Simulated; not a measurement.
# RbZnCl3 (model structure): convergence and level of theory in optics

How far do the settings move the optical read-outs of RbZnCl3 (model structure)? The structure is a model built here, which may or may not match a known phase. It was built so: All F replaced by Cl and K replaced by Rb in the Pm-3m structure of KZnF3.

Program: an electronic-structure code. Level of theory: DFT, PBE, plane-wave PAW, default files, scalar-relativistic, independent-particle optical response without local fields. Results are calculated unless marked as measured.

Most raw output is cut from this account.

### Step 1. Set-up

Symmetry: Pm-3m, No. 221, cubic system. The conventional cell has a = 5.167 Å, b = 5.167 Å, c = 5.167 Å, α = 90.00°, β = 90.00°, γ = 90.00°. Nearest to Rb lie 12 Cl at 3.65 Å. Nearest to Zn lie 6 Cl at 2.58 Å. Cl has 2 Zn at 2.58 Å and 4 Rb at 3.65 Å nearest. All F replaced by Cl and K replaced by Rb in the Pm-3m structure of KZnF3. Farther neighbours and most contacts between anions are not listed.

### Step 2. Relaxation

The structure was built or cut out here, so it is relaxed before any spectrum is computed.

This step: DFT, PBE, plane-wave PAW, default files, scalar-relativistic, relaxation.

File input.yaml:

```yaml
crystal:
  lattice:
    - [5.16701613, 0.0, 0.0]
    - [0.0, 5.16701613, 0.0]
    - [0.0, 0.0, 5.16701613]
  atoms:
    - { symbol: Rb, position: [0.0, 0.0, 0.0] }
    - { symbol: Zn, position: [0.5, 0.5, 0.5] }
    - { symbol: Cl, position: [0.5, 0.0, 0.5] }
    - { symbol: Cl, position: [0.0, 0.5, 0.5] }
    - { symbol: Cl, position: [0.5, 0.5, 0.0] }
kpoints:
  mp_grid: { grid: [5, 5, 5] }
scf:
  occupations: { method: fermi_dirac, width: 0.05 }
hamiltonian:
  xc: pbe
  pseudopotentials: { kind: paw }
output:
  forces: true
  stress: true
relax:
  f_tol: 0.02
  max_steps: 50
  cell: {}
```

Run with:

```bash
$ dft run input.yaml --threads 2 --pin off --max-ram 5120MiB --backend cpu --events-out ev --progress --plain --runs-dir out
```

Elapsed: 2.3 s, on 2 threads of AMD EPYC 9R45, shared host; peak memory 0.47 GiB.

The steps of the relaxation:

```csv
step,energy less that of the first step (eV),largest force component (eV/Å),pressure (GPa),volume (Å³)
1,0.0000,0.0000,-2.63,137.95
2,-0.0963,0.0000,-1.11,129.98
3,-0.1120,0.0000,0.25,124.74
4,-0.1125,0.0000,-0.02,125.66
5*,-0.1110,0.0000,-0.02,125.66
```

Relaxation steps marked * repeat the geometry before them on a plane-wave basis chosen anew for their cell, so energy and pressure can jump there.

The run keeps the 48 symmetry operations that it works with, so distortions that break them were not tested.

```csv
"conventional cell, symmetrised",before,after,change
a (Å),5.167,5.009,-3.1 %
b (Å),5.167,5.009,-3.1 %
c (Å),5.167,5.009,-3.1 %
volume (Å³/atom),27.59,25.13,-8.9 %
```

The relaxed structure:

```xyz
5
Lattice="5.0088 0.0000 0.0000 0.0000 5.0088 0.0000 0.0000 0.0000 5.0088" Properties=species:S:1:pos:R:3 pbc="T T T"
Rb    0.0000    0.0000    0.0000
Zn    2.5044    2.5044    2.5044
Cl    2.5044    0.0000    2.5044
Cl    0.0000    2.5044    2.5044
Cl    2.5044    2.5044    0.0000
```

The relaxation ends with a pressure of -0.02 GPa.

### Step 3. Spectrum

The spectrum is a sum over vertical transitions between filled and empty bands at the fixed density, so many empty bands are needed.

This step: DFT, PBE, plane-wave PAW, default files, scalar-relativistic, independent-particle optical response without local fields.

File input.yaml:

```yaml
crystal:
  lattice:
    - [5.0087695717, 0.0, 0.0]
    - [0.0, 5.0087695717, 0.0]
    - [0.0, 0.0, 5.0087695717]
  atoms:
    - { symbol: Rb, position: [0.0, 0.0, 0.0] }
    - { symbol: Zn, position: [0.5, 0.5, 0.5] }
    - { symbol: Cl, position: [0.5, 0.0, 0.5] }
    - { symbol: Cl, position: [0.0, 0.5, 0.5] }
    - { symbol: Cl, position: [0.5, 0.5, 0.0] }
kpoints:
  mp_grid: { grid: [5, 5, 5] }
scf:
  occupations: { method: fixed }
hamiltonian:
  xc: pbe
  pseudopotentials: { kind: paw }
output:
  optics:
    e_range: [0, 20]
    de: 0.05
    sigma: 0.2
    nscf_kmesh: { grid: [6, 6, 6] }
    bands: auto
```

It took 19 s on 2 threads; peak memory 0.98 GiB.

This step gave:

```
electronic dielectric constant ε∞, mean over x, y and z (by symmetry where fewer were run)                                                          : 3.887
absorption onset, first axis (α over 10⁴ cm⁻¹, or the direct gap if that lies higher)                                                               : 1.834 eV
main peak of Im epsilon, first axis                                                                                                                 : 9.325 eV
photocurrent from vertical transitions in a film 500 nm thick on a perfect mirror (two passes), AM1.5G, no front reflection, all carriers collected : 17.85 mA/cm²
least direct gap on the mesh                                                                                                                        : 1.806 eV
bands summed                                                                                                                                        : 101
spectra valid up to                                                                                                                                 : 37.74 eV
program's estimate of the k-sum error in Im epsilon                                                                                                 : 0.03 %
electrons in the f-sum                                                                                                                              : 29.65
```

Table of Im ε, any direction by photon energy; read off at these points:

```csv
photon energy (eV),"Im ε, any direction"
1.00,0
1.50,0.00393
2.00,0.456
2.50,0.690
3.00,0.733
3.50,0.771
4.00,0.842
4.50,1.25
5.00,2.29
5.50,2.80
6.00,2.46
6.50,2.25
7.00,2.41
7.50,2.73
8.00,3.51
8.50,4.15
9.00,4.25
9.30,4.88
9.50,4.47
10.00,3.50
10.50,2.79
11.00,2.69
11.50,2.61
12.00,3.65
12.50,2.35
13.00,1.96
13.50,1.52
14.00,1.27
14.50,1.48
15.00,1.33
15.50,1.33
16.00,1.70
16.50,2.02
17.00,1.91
17.40,2.12
17.50,2.08
18.00,1.57
18.50,1.65
19.00,1.00
19.50,0.871
20.00,1.03
```

The most distinct maxima of the Im ε, any direction lie at 5.55, 9.30, 11.95 and 17.40 eV, the highest at 9.3 eV. 

### Step 4. Sum at the mesh points, shifted, 5×5×5

Without k·p interpolation the sum runs over the mesh points alone, as most programs do it; it is cheaper and noisier.

Edit input.yaml of step 3 so:

```diff
@@ -23,3 +23,4 @@
     sigma: 0.2
-    nscf_kmesh: { grid: [6, 6, 6] }
+    nscf_kmesh: { grid: [5, 5, 5], shift: [0.5, 0.5, 0.5] }
+    kdotp_interpolation: "off"
     bands: auto
```

It took 3.8 s on 2 threads; peak memory 0.46 GiB; 7.2 s of CPU time.

This step gave:

```
electronic dielectric constant ε∞, mean over x, y and z (by symmetry where fewer were run) : 3.885
least direct gap on the mesh                                                               : 2.447 eV
bands summed                                                                               : 99
spectra valid up to                                                                        : 37.35 eV
electrons in the f-sum                                                                     : 29.56
```

The sum runs over mesh points 0.25 Å⁻¹ apart with no interpolation, so peaks are partly noise of the mesh and static values carry its error.

The Im ε has structure finer than the step of the table below, so its rows give means over 0.5 eV, whole bins alone (the curve runs from 0 to 20 eV). Peaks (eV: height): base run 5.55: 2.81, 9.30: 4.88, 11.95: 3.65, 17.40: 2.12; sum at the mesh points, shifted, 5×5×5 4.80: 2.79, 5.55: 3.59, 6.60: 3.29, 7.40: 3.74, 8.90: 5.42, 10.10: 3.70, 12.05: 3.97.

The runs together. The Im ε by photon energy; means over each step:

```csv
photon energy (eV),base run,"sum at the mesh points, shifted, 5×5×5"
1.0,0,0
1.5,0.0211,0
2.0,0.424,0.137
2.5,0.685,1.48
3.0,0.733,0.0785
3.5,0.773,0.669
4.0,0.848,1.18
4.5,1.29,1.55
5.0,2.26,1.76
5.5,2.76,3.00
6.0,2.45,1.99
6.5,2.26,2.82
7.0,2.41,2.22
7.5,2.74,3.13
8.0,3.50,3.20
8.5,4.06,3.56
9.0,4.32,4.92
9.5,4.36,4.19
10.0,3.41,3.38
10.5,2.82,3.02
11.0,2.63,2.52
11.5,2.71,2.63
12.0,3.52,3.67
12.5,2.45,2.42
13.0,1.95,1.94
13.5,1.53,1.38
14.0,1.30,1.33
14.5,1.44,1.58
15.0,1.33,1.36
15.5,1.34,1.22
16.0,1.70,1.76
16.5,2.01,1.93
17.0,1.96,2.06
17.5,1.98,1.81
18.0,1.61,1.73
18.5,1.64,1.67
19.0,1.04,0.956
19.5,0.885,0.963
```

ε∞ hardly moves (3.887 to 3.885) and the least direct gap goes from 1.81 to 2.45 eV, in 21 % of the base run's time.

### Step 5. Spin-orbit coupling

Spin-orbit coupling splits p, d and f bands, most on heavy atoms, and doubles the states to solve for.

This step: DFT, PBE, plane-wave PAW, default files, with spin-orbit coupling, independent-particle optical response without local fields.

input.yaml, the sections that differ from step 4:

```yaml
hamiltonian:
  xc: pbe
  pseudopotentials: { kind: paw_fr }
magnetization:
  noncollinear: true
  spin_orbit: true
output:
  optics:
    e_range: [0, 15]
    de: 0.05
    sigma: 0.2
    nscf_kmesh: { grid: [6, 6, 6] }
    bands: { spectra_wanted_up_to: 15 }
# crystal, kpoints, scf: as in step 4
```

Elapsed: 2.4 min, on 2 threads; peak memory 2 GiB; 4.2 min of CPU time.

Read-outs, printed or worked out from the files:

```
electronic dielectric constant ε∞, mean over x, y and z (by symmetry where fewer were run)                                                          : 3.889
absorption onset, first axis (α over 10⁴ cm⁻¹, or the direct gap if that lies higher)                                                               : 1.826 eV
main peak of Im epsilon, first axis                                                                                                                 : 9.324 eV
photocurrent from vertical transitions in a film 500 nm thick on a perfect mirror (two passes), AM1.5G, no front reflection, all carriers collected : 18.57 mA/cm²
least direct gap on the mesh                                                                                                                        : 1.758 eV
bands summed                                                                                                                                        : 122
spectra valid up to                                                                                                                                 : 21.55 eV
electrons in the f-sum                                                                                                                              : 27.40
```

The runs together. Im ε against photon energy; read off at these points:

```csv
photon energy (eV),base run,spin-orbit coupling
1.00,0,0
1.50,0.00393,0.00651
2.00,0.456,0.453
2.50,0.690,0.690
3.00,0.733,0.733
3.50,0.771,0.772
4.00,0.842,0.844
4.50,1.25,1.25
5.00,2.29,2.29
5.50,2.80,2.81
6.00,2.46,2.46
6.50,2.25,2.24
7.00,2.41,2.42
7.50,2.73,2.73
8.00,3.51,3.50
8.50,4.15,4.15
9.00,4.25,4.24
9.30,4.88,4.87
9.50,4.47,4.46
10.00,3.50,3.50
10.50,2.79,2.78
11.00,2.69,2.69
11.50,2.61,2.60
12.00,3.65,3.65
12.50,2.35,2.36
13.00,1.96,1.96
13.50,1.52,1.52
14.00,1.27,1.30
14.50,1.48,1.49
15.00,1.33,1.37
15.50,1.33,-
16.00,1.70,-
16.50,2.02,-
17.00,1.91,-
17.40,2.12,-
17.50,2.08,-
18.00,1.57,-
18.50,1.65,-
19.00,1.00,-
19.50,0.871,-
20.00,1.03,-
```

ε∞ stays at 3.89, the least direct gap goes from 1.81 to 1.76 eV, the onset stays at 1.83 eV and the main peak stays at 9.32 eV, at 7.7 times the base run's time.

### Step 6. Static response, r2SCAN

A static field by perturbation theory: the induced potential is included, and the Born charges come with it.

This step: DFT, r2SCAN, plane-wave PAW, default files, scalar-relativistic, static field response by perturbation theory with local fields.

input.yaml, the sections that differ from step 5:

```yaml
hamiltonian:
  xc: r2scan
  pseudopotentials: { kind: paw }
dielectric: {}
# crystal, kpoints, scf: as in step 5
# magnetization: removed
# output: removed
```

Wall time 34 s (2 threads); peak memory 1.4 GiB.

Numbers from this step:

```
electronic dielectric constant ε∞, mean over x, y and z (by symmetry where fewer were run) : 3.294
```

ε∞ with local fields:

```
3.29 0.00 0.00
0.00 3.29 0.00
0.00 0.00 3.29
```

Diagonal elements. Born, by row:

```csv
atom,Z*xx (e),Z*yy (e),Z*zz (e)
Rb1,1.257,1.257,1.257
Zn2,2.846,2.846,2.846
Cl3,-0.842,-2.419,-0.842
Cl4,-2.419,-0.842,-0.842
Cl5,-0.842,-0.842,-2.419
```

The ε∞ with local fields is isotropic, 3.29.

### Step 7. Norm-conserving files

Against step 3, at the same geometry, the potentials and the cutoff change.

Another family of potentials for the same physics.

This step: DFT, PBE, plane waves, norm-conserving files, scalar-relativistic, independent-particle optical response without local fields.

Edit input.yaml of step 6 so:

```diff
@@ -16,4 +16,10 @@
 hamiltonian:
-  xc: r2scan
-  pseudopotentials: { kind: paw }
-dielectric: {}
+  xc: pbe
+  pseudopotentials: { kind: nc }
+output:
+  optics:
+    e_range: [0, 20]
+    de: 0.05
+    sigma: 0.2
+    nscf_kmesh: { grid: [6, 6, 6] }
+    bands: auto
```

The cutoff isn't typed and follows the default for these files.

Elapsed: 44 s, on 2 threads; peak memory 2 GiB; 87 s of CPU time.

Numbers from this step:

- electronic dielectric constant ε∞, mean over x, y and z (by symmetry where fewer were run): 3.898
- absorption onset, first axis (α over 10⁴ cm⁻¹, or the direct gap if that lies higher): 1.837 eV
- main peak of Im epsilon, first axis: 9.328 eV
- photocurrent from vertical transitions in a film 500 nm thick on a perfect mirror (two passes), AM1.5G, no front reflection, all carriers collected: 17.79 mA/cm²
- least direct gap on the mesh: 1.808 eV
- bands summed: 115
- spectra valid up to: 40.62 eV
- program's estimate of the k-sum error in Im epsilon: 0.04 %
- electrons in the f-sum: 31.05

The runs together. Im ε against photon energy; read off at these points:

```csv
photon energy (eV),base run,norm-conserving files
1.00,0,0
1.50,0.00393,0.00377
2.00,0.456,0.452
2.50,0.690,0.686
3.00,0.733,0.727
3.50,0.771,0.763
4.00,0.842,0.831
4.50,1.25,1.23
5.00,2.29,2.25
5.50,2.80,2.78
6.00,2.46,2.48
6.50,2.25,2.25
7.00,2.41,2.41
7.50,2.73,2.71
8.00,3.51,3.53
8.50,4.15,4.17
9.00,4.25,4.25
9.30,4.88,4.88
9.35,4.88,4.89
9.50,4.47,4.49
10.00,3.50,3.52
10.50,2.79,2.81
11.00,2.69,2.73
11.50,2.61,2.62
12.00,3.65,3.67
12.50,2.35,2.37
13.00,1.96,1.98
13.50,1.52,1.55
14.00,1.27,1.29
14.50,1.48,1.50
15.00,1.33,1.35
15.50,1.33,1.35
16.00,1.70,1.72
16.50,2.02,2.04
17.00,1.91,1.94
17.40,2.12,2.16
17.50,2.08,2.12
18.00,1.57,1.59
18.50,1.65,1.68
19.00,1.00,1.03
19.50,0.871,0.893
20.00,1.03,1.05
```

ε∞ goes from 3.89 to 3.90, the least direct gap stays at 1.81 eV, the onset hardly moves (1.834 to 1.837 eV) and the main peak hardly moves (9.325 to 9.328 eV), at 2.4 times the base run's time.

### Step 8. Runs side by side

Missteps, static runs and runs along another axis are left out of this table.

Times are for 2 threads of AMD EPYC 9R45, shared host. Results by setting:

```csv
no.,run,least direct gap on the mesh (eV),"electronic dielectric constant ε∞, mean over x, y and z (by symmetry where fewer were run)",time,memory (GiB)
1,spectrum,1.806,3.887,19 s,0.98
2,"sum at the mesh points, shifted, 5×5×5 (k not converged)",2.447,3.885,3.8 s,0.46
3,spin-orbit coupling,1.758,3.889,2.4 min,2.0
4,norm-conserving files,1.808,3.898,44 s,2.0
```

### Step 9. What came out

```json
{
  "electronic dielectric constant ε∞, mean over x, y and z (by symmetry where fewer were run) (independent particles)": "3.89",
  "absorption onset, first axis (α over 10⁴ cm⁻¹, or the direct gap if that lies higher)": "1.83 eV",
  "main peak of Im epsilon, first axis": "9.32 eV",
  "photocurrent from vertical transitions in a film 500 nm thick on a perfect mirror (two passes), AM1.5G, no front reflection, all carriers collected": "17.8 mA/cm²",
  "electronic dielectric constant ε∞, mean over x, y and z (by symmetry where fewer were run) (static response, r2SCAN)": "3.29"
}
```

What this shows: ε∞ changes by under 1 % in “norm-conserving files”, “sum at the mesh points, shifted, 5×5×5” and “spin-orbit coupling”. The absorption coefficient passes 10⁴ cm⁻¹ at 1.83 eV, inside the visible range. Across the runs of step 8 the least direct gap on the mesh runs from 1.76 eV (spin-orbit coupling) to 2.45 eV (sum at the mesh points, shifted, 5×5×5 (k not converged)), while the wall time spans a factor of 38. In the base spectrum excitons and phonon-assisted transitions are missing, and so are local fields; PBE gaps are as a rule too small, which pulls the onset down and ε∞ up. In the base run ε includes the program's bounded estimate of what the bands above those summed add.

[Logs are printed without paths, hosts, clocks, repeated set-up lines and the standing remarks that a program may print on its own settings, such as how far it seeks lower states.]

[Hosts, paths, dates, database ids (printed as entryN), source tags and the programs' standing remarks are cut or masked in the printed files.]
